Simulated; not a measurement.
**KPF6 (R-3): the host for defect calculations**

Aim: the runs on the perfect crystal KPF6 (R-3) that a defect calculation needs first.

Program: an electronic-structure code. Level of theory: plane-wave PAW DFT, PBEsol; single point of the host's primitive cell on a dense mesh, in the first sound run; inputs show where later runs differ. Results are calculated unless marked as measured.

Report form: the programs' logs are mostly left out.

## (1) The starting structure

The structure is trigonal, space group R-3 (No. 148). Conventional cell: a = 7.306 Å, b = 7.306 Å, c = 7.076 Å, α = 90.00°, β = 90.00°, γ = 120.00°. Nearest to K lie 12 F at 2.91 Å. Nearest to P lie 6 F at 1.63 Å. Nearest to F lie 1 P at 1.63 Å and 2 K at 2.91 Å. Farther neighbours and most contacts between anions are not listed.

## (2) Primitive cell on a dense mesh

A dense mesh gives the host's converged energy, against which the supercell's sampling is tested.

Input file dense/input.yaml:

```yaml
crystal:
  lattice:
    - [3.6529428032, 2.1090275107, 2.3586956898]
    - [-3.6529428032, 2.1090275107, 2.3586956898]
    - [0.0, -4.2180550215, 2.3586956898]
  atoms:
    - { symbol: K, position: [0.5, 0.5, 0.5] }
    - { symbol: P, position: [1.0, 0.0, 0.0] }
    - { symbol: F, position: [0.2489950545, 0.9250307762, 0.2268397991] }
    - { symbol: F, position: [0.2268397991, 0.2489950545, 0.9250307762] }
    - { symbol: F, position: [0.0749692238, 0.7731602009, 0.7510049455] }
    - { symbol: F, position: [0.7731602009, 0.7510049455, 0.0749692238] }
    - { symbol: F, position: [0.7510049455, 0.0749692238, 0.7731602009] }
    - { symbol: F, position: [0.9250307762, 0.2268397991, 0.2489950545] }
basis:
  ecutwfc: 420
  xc_grid: 2
hamiltonian:
  xc: pbesol
kpoints:
  mp_grid: { grid: [6, 6, 6] }
scf:
  occupations: { method: fermi_dirac, width: 0.01 }
  max_iter: 80
```

On the command line:

```
$ dft run input.yaml --threads 8 --pin off --max-ram 22609MiB --backend cpu --events-out ev --progress --plain --runs-dir out
```

Wall time 1.9 s (8 threads of Arm Neoverse V2, shared host); peak memory 0.52 GiB; 7.9 s of CPU time.

## (3) Self-consistent run

This step: plane-wave PAW DFT, PBEsol; single point of the defect-free supercell, a test of its k-points.

System of this step: KPF6 (R-3). The cell holds 64 atoms: 8 K, 8 P and 48 F. Cell: a = 9.665 Å, b = 9.665 Å, c = 9.665 Å, α = 98.2°, β = 98.2°, γ = 98.2°.

Input file pristine.sampling/input.yaml:

```yaml
crystal:
  lattice:
    - [7.3058856063, 4.2180550215, 4.7173913795]
    - [-7.3058856063, 4.2180550215, 4.7173913795]
    - [0.0, -8.436110043, 4.7173913795]
  atoms:
    - { symbol: K, position: [0.25, 0.25, 0.25] }
    - { symbol: P, position: [0.0, 0.0, 0.0] }
    - { symbol: F, position: [0.1244975272, 0.4625153881, 0.1134198996] }
    - { symbol: F, position: [0.1134198996, 0.1244975272, 0.4625153881] }
    - { symbol: F, position: [0.0374846119, 0.3865801004, 0.3755024728] }
    - { symbol: F, position: [0.3865801004, 0.3755024728, 0.0374846119] }
    - { symbol: F, position: [0.3755024728, 0.0374846119, 0.3865801004] }
    - { symbol: F, position: [0.4625153881, 0.1134198996, 0.1244975272] }
[... 52 atom lines left out ...]
    - { symbol: F, position: [0.5374846119, 0.8865801004, 0.8755024728] }
    - { symbol: F, position: [0.8865801004, 0.8755024728, 0.5374846119] }
    - { symbol: F, position: [0.8755024728, 0.5374846119, 0.8865801004] }
    - { symbol: F, position: [0.9625153881, 0.6134198996, 0.6244975272] }
basis:
  ecutwfc: 420
  xc_grid: 2
hamiltonian:
  xc: pbesol
kpoints:
  mp_grid: { grid: [1, 1, 1], shift: [0.25, 0.25, 0.25] }
scf:
  occupations: { method: fermi_dirac, width: 0.01 }
  max_iter: 80
```

Wall time 6.7 s (8 threads); peak memory 1.5 GiB.

This step gave:

* energy over dense mesh: 2.91e-5 eV/atom

## (4) Defect free supercell relaxed from displaced atoms

This step: plane-wave PAW DFT, PBEsol; relaxation of the defect-free supercell from random displacements, a test of the host's stability.

pristine.rattled/input.yaml, as its differences from pristine.sampling/input.yaml of step 3:

```diff
@@ -80 +80,12 @@
   max_iter: 80
+output:
+  forces: true
+relax:
+  f_tol: 0.01
+  max_steps: 120
+  random_displacement: { amplitude: 0.08, seed: 9760 }
+checkpoint:
+  write: "../pristine.rattled.run"
+  compress: false
+  write_wavefunctions: false
+  write_every: 100000
```

Elapsed: 1.7 min, on 8 threads; peak memory 1.6 GiB; 6.5 min of CPU time.

Step by step:

| step | energy less that of the first step (eV) | largest force component (eV/Å) |
| --- | --- | --- |
| 1 | 0.0000 | 5.0600 |
| 2 | -1.9944 | 3.6251 |
| 3 | -3.4046 | 1.1711 |
| 4 | -3.6544 | 0.0330 |
| 5 | -3.6544 | 0.0326 |
| 6 | -3.6572 | 0.0028 |
| 7 | -3.6575 | 0.0115 |
| 8 | -3.6575 | 0.0075 |

The relaxation ends 57 meV an atom lower than the displaced start, with a largest force component of 0.0075 eV/Å.

## (5) Results

```
symmetric supercell less the displaced and relaxed one               : 0.000 eV
energy an atom at one point at (¼, ¼, ¼) less that on the dense mesh : 0.000 eV
```

Step 4: The energy fell by 3.658 eV from the randomly displaced start; the atoms end within 0.005 Å of the sites as typed, once the mean shift is taken out. The displaced cell ends within 0.01 eV of the symmetric one, so no lower structure shows in this supercell. All at zero temperature.

[Logs are printed without paths, hosts, clocks, repeated set-up lines and the standing remarks that a program may print on its own settings, such as how far it seeks lower states.]

[Hosts, paths, dates, database ids (printed as entryN), source tags and the programs' standing remarks are cut or masked in the printed files.]

[Runs of the host that timed out are not shown.]

[For some hosts the program warned that the k-mesh of the response run may be too coarse for force constants and the static dielectric constant; such warnings are not always shown.]
